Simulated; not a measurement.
# The antisite B_P in BP (F-43m) at charge +2

How does the lattice of BP (F-43m) respond to B_P at charge +2, and which states lie at the filling edge? The model is a cell of 54 host atoms with 1 P taken out and 1 B put in.

Method: plane-wave PAW DFT, r2SCAN; relaxation and single points of a defect supercell at fixed charge in a uniform background.

**1. The starting structure**

The cell holds 54 atoms: 28 B and 26 P. Its edges and angles: a = 9.623 Å, b = 9.623 Å, c = 9.623 Å, α = 60.0°, β = 60.0°, γ = 60.0°. It derives from BP (space group F-43m). Nearest the centre at fractional (0.250, 0.583, 0.583): B10 at 0.00 Å, B35 at 1.96 Å, B29 at 1.96 Å, B17 at 1.96 Å, B33 at 1.96 Å, P16 at 3.21 Å, P6 at 3.21 Å, P22 at 3.21 Å. The cell carries charge +2.

Coordinates:

```xyz
54
Lattice="0.0000 6.8048 6.8048 6.8048 0.0000 6.8048 6.8048 6.8048 0.0000" Properties=species:S:1:pos:R:3 pbc="T T T"
B     0.0000    0.0000    0.0000
P     3.4024    3.4024    3.4024
B     2.2683    2.2683    0.0000
P     5.6707    5.6707    3.4024
B     4.5365    4.5365    0.0000
P     7.9389    7.9389    3.4024
B     2.2683    0.0000    2.2683
P     5.6707    3.4024    5.6707
B     4.5365    2.2683    2.2683
B     7.9389    5.6707    5.6707
B     6.8048    4.5365    2.2683
P    10.2072    7.9389    5.6707
B     4.5365    0.0000    4.5365
P     7.9389    3.4024    7.9389
B     6.8048    2.2683    4.5365
P    10.2072    5.6707    7.9389
B     9.0731    4.5365    4.5365
P    12.4755    7.9389    7.9389
B     0.0000    2.2683    2.2683
P     3.4024    5.6707    5.6707
B     2.2683    4.5365    2.2683
P     5.6707    7.9389    5.6707
B     4.5365    6.8048    2.2683
P     7.9389   10.2072    5.6707
B     2.2683    2.2683    4.5365
P     5.6707    5.6707    7.9389
B     4.5365    4.5365    4.5365
P     7.9389    7.9389    7.9389
B     6.8048    6.8048    4.5365
P    10.2072   10.2072    7.9389
B     4.5365    2.2683    6.8048
P     7.9389    5.6707   10.2072
B     6.8048    4.5365    6.8048
P    10.2072    7.9389   10.2072
B     9.0731    6.8048    6.8048
P    12.4755   10.2072   10.2072
B     0.0000    4.5365    4.5365
P     3.4024    7.9389    7.9389
B     2.2683    6.8048    4.5365
P     5.6707   10.2072    7.9389
B     4.5365    9.0731    4.5365
P     7.9389   12.4755    7.9389
B     2.2683    4.5365    6.8048
P     5.6707    7.9389   10.2072
B     4.5365    6.8048    6.8048
P     7.9389   10.2072   10.2072
B     6.8048    9.0731    6.8048
P    10.2072   12.4755   10.2072
B     4.5365    4.5365    9.0731
P     7.9389    7.9389   12.4755
B     6.8048    6.8048    9.0731
P    10.2072   10.2072   12.4755
B     9.0731    9.0731    9.0731
P    12.4755   12.4755   12.4755
```

Screening for the image-charge correction: ε∞ = 9.31, ε0 = 9.42, computed on the host (DFPT, PBEsol, on the r2SCAN cell), and a cell off the functional's own equilibrium shifts the ionic part.

The cell's shortest repeat is 9.6 Å.

**2. Relaxing the atoms, r2SCAN**

Random displacements of about 0.05 Å break the site symmetry at the start, so that the relaxation can reach a distorted minimum if there is one. Forces are taken on a 2×2×2 shifted mesh. The cell holds 2 electrons fewer than the neutral one, with a uniform background that keeps it neutral on the whole.

The input, qp2.relax/input.yaml:

```yaml
crystal:
  lattice:
    - [0.0, 2.26826757, 2.26826757]
    - [2.26826757, 0.0, 2.26826757]
    - [2.26826757, 2.26826757, 0.0]
  atoms:
    - { symbol: B, position: [0.0, 0.0, 0.0] }
    - { symbol: P, position: [0.75, 0.75, 0.75] }
  supercell: [3, 3, 3]
  defects: [{ substitution: { at: 9, symbol: B } }]
total_charge: 2
basis:
  ecutwfc: 500
  xc_grid: 2
hamiltonian:
  xc: r2scan
kpoints:
  mp_grid: { grid: [2, 2, 2], shift: [0.5, 0.5, 0.5] }
scf:
  occupations: { method: fixed }
  max_iter: 60
output:
  forces: true
  charged_corrections: { epsilon: 9.31, static_epsilon: 9.42 }
relax:
  f_tol: 0.02
  max_steps: 80
  random_displacement: { amplitude: 0.05, seed: 2603 }
checkpoint:
  write: "../qp2.relax.run"
  compress: false
  write_wavefunctions: true
  write_every: 100000
```

On the command line:

```
$ dft run input.yaml --threads 4 --pin off --max-ram 7536MiB --backend cpu --events-out ev --progress --plain --runs-dir out
```

Numbers of over 12 decimals in the logs are rounded to 6 here.

What it wrote:

```text
[... repeated set-up lines and file paths are left out, and long positions are rounded to six places ...]
Engine: dft, aarch64-unknown-linux-gnu
Pseudopotentials: kind: paw
Pseudopotential: B, paw, valence charge 3, recommended cutoff 500 eV (meta_gga), B.paw
Pseudopotential: P, paw, valence charge 5, recommended cutoff 500 eV (meta_gga), P.paw
Functional definition: r2SCAN
  parameter k0 = 0.174
  parameter k1 = 0.065
  parameter a1 = 4.9479
  exchange = r2scan_x(k0 = k0, k1 = k1, a1 = a1)
  correlation = r2scan_c
Crystal: 54 atoms, lattice volume = 630.197 Å³
Basis set: ecut = 500 eV, 16049 PW (Γ), exchange–correlation on 144×144×144 points (8 copies of the dense FFT grid, shifted against one another)
Bands: 160, of which v1, the nominal top of the filled ones, is band 106 counted from 1 (105 counted from 0)
Symmetry: 1 space group operations
k-points: 4 of 8 (time reversal used)
Non-local potential: B, projectors of the file, l = 0: 2, l = 1: 2, l = 2: 1
Non-local potential: P, projectors of the file, l = 0: 2, l = 1: 2, l = 2: 2
PAW form: soft (Blöchl's): semilocal exchange-correlation on the pseudo side does not see the compensation charge
PAW frozen core: B, regenerated for the run's functional (the file was generated under x = pbe(κ = 0.804, μ = 0.219515), c = pbe(β = 0.066725))
PAW frozen core: P, regenerated for the run's functional (the file was generated under x = pbe(κ = 0.804, μ = 0.219515), c = pbe(β = 0.066725))
PAW one-centre angular grid: B, 302 points (default); XC on 160 Gauss nodes
PAW one-centre angular grid: P, 302 points (default); XC on 160 Gauss nodes
Initial density: superposition of atomic densities (neutral atoms scaled as one to the charged cell's electrons: chi_scale 0, normalization atom), corrected by the library's trained network
Initial wavefunctions: pseudopotential atomic-orbital guess
Functional: x = r2scan, c = r2scan; τ floored in thin density (d = 2e-4 eV/Å³)
SCF iter   1: F=—  HF=-24159.601791 eV  |F-HF|=—  |Δ(HF+E_count)|=         —  Δρ=1.17e-2  dr2=3.95e0  dr2_τ=3.26e0  ethr=1.77e-3  ⟨swp⟩=5.8  Hψ=2272  notcnv=0  defer=208
preconditioner: auto → Resta (q_TF=auto, 2.275 Å⁻¹)  ε∞=4.6  [insulator: Δε(μ)=0.097 eV  Ē_g=11.335 eV  n_scr=136 (ndim 8)  ℏωp=21.5 eV  f_vac=0.000  ε∞_Penn≈4.6]
SCF iter   2: F=—  HF=-24160.051838 eV  |F-HF|=—  |Δ(HF+E_count)|=   4.50e-1  Δρ=5.69e-3  dr2=7.94e-1  dr2_τ=4.65e-2  ethr=1.77e-3  ⟨swp⟩=3.5  Hψ=888  notcnv=0  defer=208
SCF iter   3: F=—  HF=-24159.965867 eV  |F-HF|=—  |Δ(HF+E_count)|=   8.60e-2  Δρ=2.62e-3  dr2=3.38e-2  dr2_τ=5.68e-4  ethr=3.75e-4  ⟨swp⟩=2.2  Hψ=562  notcnv=0  defer=208
SCF iter   4: F=—  HF=-24159.961971 eV  |F-HF|=—  |Δ(HF+E_count)|=   3.90e-3  Δρ=3.97e-4  dr2=2.15e-3  dr2_τ=1.90e-4  ethr=1.60e-5  ⟨swp⟩=3.0  Hψ=791  notcnv=0  defer=208
SCF iter   5: F=—  HF=-24159.961398 eV  |F-HF|=—  |Δ(HF+E_count)|=   5.73e-4  Δρ=1.51e-4  dr2=1.38e-4  dr2_τ=1.47e-5  ethr=1.01e-6  ⟨swp⟩=2.0  Hψ=807  notcnv=0  defer=208
SCF iter   6: F=-24159.961405 eV  HF=-24159.961407 eV  |F-HF|=1.64e-6  |Δ(HF+E_count)|=   8.55e-6  Δρ=3.33e-5  dr2=9.37e-6  dr2_τ=7.64e-7  ethr=4.72e-9  ⟨swp⟩=3.0  Hψ=2309  notcnv=0
SCF 1 converged in 6 iterations: F = -24159.961405 eV  dr2 = 9.37e-6
  greatest PAW one-centre occupation: 0.777 electrons in one spin orbital (limit 2), on the P atom at site 27 (counted from 0), in its partial waves of l = 0
relax step   1: F+E_penalty+E_count = -24159.96140493 eV  Δ(F+E_penalty+E_count) = +0.000e0 eV  max|allowed force component| = 1.688e0 eV/Å  Δτ_max = 0.0000 Å  (6 SCF iters, dr2 threshold 1.00e-5 eV, accepted)
[... the SCF cycles and remarks between the steps are left out from here to the last step ...]
relax step   2: F+E_penalty+E_count = -24161.23633085 eV  Δ(F+E_penalty+E_count) = -1.275e0 eV  max|allowed force component| = 9.874e-1 eV/Å  Δτ_max = 0.1005 Å  (6 SCF iters, dr2 threshold 1.00e-4 eV, accepted)
relax step   3: F+E_penalty+E_count = -24161.63254492 eV  Δ(F+E_penalty+E_count) = -3.962e-1 eV  max|allowed force component| = 1.287e-1 eV/Å  Δτ_max = 0.0663 Å  (5 SCF iters, dr2 threshold 6.09e-5 eV, accepted)
relax step   4: F+E_penalty+E_count = -24161.63922275 eV  Δ(F+E_penalty+E_count) = -6.678e-3 eV  max|allowed force component| = 8.187e-2 eV/Å  Δτ_max = 0.0233 Å  (6 SCF iters, dr2 threshold 1.04e-6 eV, accepted)
relax step   5: F+E_penalty+E_count = -24161.64202642 eV  Δ(F+E_penalty+E_count) = -2.804e-3 eV  max|allowed force component| = 5.239e-2 eV/Å  Δτ_max = 0.0131 Å  (6 SCF iters, dr2 threshold 4.19e-7 eV, accepted)
relax step   6: F+E_penalty+E_count = -24161.64405629 eV  Δ(F+E_penalty+E_count) = -2.030e-3 eV  max|allowed force component| = 1.630e-2 eV/Å  Δτ_max = 0.0191 Å  (5 SCF iters, dr2 threshold 1.11e-6 eV, accepted)
iter 1 solved again at ethr=5.05e-10 eV; its pass at ethr=3.10e-3 eV (dr2=1.07e-6 eV) is discarded
SCF iter   1: F=—  HF=-24161.644056 eV  |F-HF|=—  |Δ(HF+E_count)|=         —  Δρ=1.59e-5  dr2=1.07e-6  dr2_τ=1.28e-8  ethr=5.05e-10  ⟨swp⟩=1.0  Hψ=1512  notcnv=0  defer=208
SCF iter   2: F=—  HF=-24161.644056 eV  |F-HF|=—  |Δ(HF+E_count)|=   2.91e-7  Δρ=9.84e-6  dr2=4.00e-7  dr2_τ=2.89e-9  ethr=5.05e-10  ⟨swp⟩=1.0  Hψ=453  notcnv=0  defer=208
SCF iter   3: F=-24161.644056 eV  HF=-24161.644056 eV  |F-HF|=5.98e-9  |Δ(HF+E_count)|=   2.10e-7  Δρ=1.07e-6  dr2=1.32e-8  dr2_τ=1.17e-9  ethr=4.72e-11  ⟨swp⟩=3.2  Hψ=2230  notcnv=0
SCF 7 converged in 3 iterations: F = -24161.644056 eV  dr2 = 1.32e-8
relax step   7: F+E_penalty+E_count = -24161.64405642 eV  Δ(F+E_penalty+E_count) = -1.329e-7 eV  max|allowed force component| = 1.654e-2 eV/Å  Δτ_max = 0.0000 Å  (3 SCF iters, accepted)
NSCF: frozen V_eff on 4 k-points
the band table was solved once a step of the walk had ended and its energy, with any forces and stress, was formed, with the checks that follow a solve (3773 applications of the Hamiltonian). They found nothing against the state; [...]
iter 1 solved again at ethr=6.20e-12 eV; its pass at ethr=3.10e-3 eV (dr2=1.31e-8 eV) is discarded
SCF iter   1: F=—  HF=-24161.644056 eV  |F-HF|=—  |Δ(HF+E_count)|=         —  Δρ=1.07e-6  dr2=1.32e-8  dr2_τ=1.17e-9  ethr=6.20e-12  ⟨swp⟩=1.0  Hψ=1776  notcnv=0
SCF iter   2: F=-24161.644056 eV  HF=-24161.644056 eV  |F-HF|=9.39e-10  |Δ(HF+E_count)|=  3.20e-10  Δρ=5.48e-7  dr2=1.76e-9  dr2_τ=6.71e-11  ethr=6.20e-12  ⟨swp⟩=3.2  Hψ=1394  notcnv=0
SCF 8 converged in 2 iterations: F = -24161.644056 eV  dr2 = 1.76e-9
NSCF: frozen V_eff on 4 k-points
the band table was solved once a step of the walk had ended and its energy, with any forces and stress, was formed, with the checks that follow a solve (2401 applications of the Hamiltonian). They found nothing against the state; [...]
SCF converged after 2 iterations
Free energy (F): -24161.644056 eV
Harris-Foulkes:  -24161.644056 eV  (|F-HF|=9.39e-10)
Internal energy: -24161.644056 eV  (E = F + TS)
E sigma→0 (E₀):  -24161.644056 eV
Fermi energy:    8.439410 eV
--- Per-component energies (eV) ---
  E_band       = 466.424113
  E_kinetic    = 3187.927000
  E_local      = -1782.380226  (includes V_loc(G=0)·N_el)
  E_nonlocal   = 1166.337783
  E_hartree    = 445.819622
  E_xc         = -2398.397836
  E_vxc        = -2847.571343  (∫ρ·V_xc dr)
  E_paw        = -17209.160560  (= ΣΔE_a)
  E_vpaw       = -279.775588  (= ΣTr[D̂ρ^β])
  E_aug_tail   = -0.000027  (compensation charges beyond the density's cutoff)
  E_vtau       = 130.247327  (kinetic-family band-sum trace: ∫τ·v_τ [+ j·A + Jᵃ·Aᵃ] dr)
  E_ewald      = -7568.911539
  E_core_change = -2.878274  (= ΣΔE_core)
  E_smearing   = -0.000000  (= −TS)
  E_closure    = -0.000000  (closes the sum)
  E_deformation_potential = 32.173817  (in the stress; not in F)
  Σ components = -24161.644056   (vs F -24161.644056, Δ=0.00e0)
--- Forces (eV/Å), atoms counted from 1 ---
  atom   1  B     -0.00237790    -0.00149973    -0.00052361
  atom   2  P      0.00771689     0.00445748    -0.00069667
  [... 7 atoms left out ...]
  atom  10  B     -0.00836079    -0.00817445    -0.00899162
  [... 1 atom left out ...]
  atom  12  P     -0.00471866    -0.00243993     0.00053817
  [... 3 atoms left out ...]
  atom  16  P     -0.00128979    -0.00209350    -0.00257163
  atom  17  B     -0.00366952    -0.00651738    -0.00469115
  [... 10 atoms left out ...]
  atom  28  P     -0.00023489    -0.00220444    -0.00552451
  atom  29  B     -0.00701694     0.00171811    -0.00685198
  [... 3 atoms left out ...]
  atom  33  B     -0.00937825    -0.00422295     0.00192246
  [... 1 atom left out ...]
  atom  35  B      0.01015068     0.01657459     0.01424876
  [... 12 atoms left out ...]
  atom  48  P      0.00283703     0.00272598     0.00636291
  [... 3 atoms left out ...]
  atom  52  P      0.00041353     0.00523766     0.00412781
  [... 2 atoms left out ...]
  max |Σ_I F_I| component: 1.17e-3 eV/Å
--- Charged-cell corrections in eV (Makov–Payne, q = +2.000 e, ε = 9.420) ---
  F (periodic)     = -24161.644056  (uncorrected; the corrections below are reported, never added to it)
  E_corr1          = +1.029939  (monopole, q²α_M/2εL)
  F Makov-Payne    = -24160.614117  (F + E_corr1; no measured alignment; for a localised charge, not one spread in a band: unchecked)
  no potential alignment in this run, which stands beside a crystal: run the host's input off dft write-host-input, and read the two finished runs by dft place-levels (neither reads a slab, a wire or a sheet, whose cell leaves a vacuum)
--- Band table (eV) ---
  k-point 0: bands = ["-7.0200", "-5.9975", "-5.3670", "-5.3668", [... 152 left out ...] "15.0700", "15.2064", "15.2066", "15.6427"]
  k-point 1: bands = ["-6.6809", "-6.3333", "-5.9852", "-5.6833", [... 152 left out ...] "15.2557", "15.4269", "15.4373", "15.6402"]
  [... further k-points left out ...]
--- Relaxed structure (7 steps of the walk, 7 accepted, 0 SCFs on fresh bases) ---
  F+E_penalty+E_count = -24161.64405642 eV   max|allowed force component| = 1.654e-2 eV/Å
  atoms:
    - { symbol: B, position: [-0.000807, 0.000890, -0.000426] }
    - { symbol: P, position: [0.249795, 0.251186, 0.249801] }
    [... 7 atoms left out ...]
    - { symbol: B, position: [0.247197, 0.581624, 0.580279] }
    [... 1 atom left out ...]
    - { symbol: P, position: [0.249030, 0.583483, 0.913789] }
    [... 3 atoms left out ...]
    - { symbol: P, position: [0.249041, 0.915127, 0.582142] }
    - { symbol: B, position: [0.014356, 0.663203, 0.661864] }
    [... 10 atoms left out ...]
    - { symbol: P, position: [0.580654, 0.583492, 0.582146] }
    - { symbol: B, position: [0.328746, 0.348863, 0.661829] }
    [... 3 atoms left out ...]
    - { symbol: B, position: [0.328710, 0.663206, 0.347505] }
    [... 1 atom left out ...]
    - { symbol: B, position: [0.329759, 0.664291, 0.662930] }
    [... 12 atoms left out ...]
    - { symbol: P, position: [0.919566, 0.583888, 0.913922] }
    [... 3 atoms left out ...]
    - { symbol: P, position: [0.919561, 0.915265, 0.582561] }
    [... 2 atoms left out ...]
```

Wall time 3 min (4 threads of Arm Neoverse V1, shared host); peak memory 3 GiB.

Relaxation path:

```csv
step,energy less that of the first step (eV),largest force component (eV/Å)
1,0.0000,1.6877
2,-1.2749,0.9874
3,-1.6711,0.1287
4,-1.6778,0.0819
5,-1.6806,0.0524
6,-1.6827,0.0163
7,-1.6827,0.0165
```

The atoms that moved most (Å, from the sites as typed, ahead of the random displacement, the mean shift of all atoms taken out):

| atom | dx | dy | dz | length |
| --- | --- | --- | --- | --- |
| B29 | 0.070 | -0.060 | 0.070 | 0.115 |
| B33 | 0.070 | 0.069 | -0.060 | 0.115 |
| B17 | -0.059 | 0.069 | 0.069 | 0.115 |
| B35 | -0.045 | -0.045 | -0.045 | 0.078 |
| B10 | -0.036 | -0.035 | -0.035 | 0.061 |
| P28 | -0.010 | -0.022 | -0.022 | 0.033 |
| P12 | -0.022 | -0.022 | -0.010 | 0.032 |
| P16 | -0.022 | -0.010 | -0.022 | 0.032 |

The largest force component ends at 0.0165 eV/Å, within the tolerance of 0.02 eV/Å. The energy fell by 1.68 eV, counted from the randomly displaced start.

Neighbours of B10 at the end:

| atom | distance (Å) |
| --- | --- |
| B29 | 1.830 |
| B33 | 1.830 |
| B17 | 1.831 |
| B35 | 1.948 |
| P8 | 3.128 |
| P4 | 3.128 |
| P46 | 3.128 |
| P48 | 3.183 |
| P52 | 3.183 |
| P26 | 3.183 |
| P6 | 3.183 |
| P14 | 3.183 |
| P22 | 3.183 |
| P28 | 3.227 |
| P12 | 3.227 |
| P16 | 3.227 |

[end of part 1 of 2]

[Logs are printed without paths, hosts, clocks, repeated set-up lines and the standing remarks that a program may print on its own settings, such as how far it seeks lower states.]

[Hosts, paths, dates, database ids (printed as entryN), source tags and the programs' standing remarks are cut or masked in the printed files.]

[A defect's name tells the site on which it was built; relaxed atoms can leave that site.]

[For some hosts the program warned that the k-mesh of the response run may be too coarse for force constants and the static dielectric constant; such warnings are not shown here.]
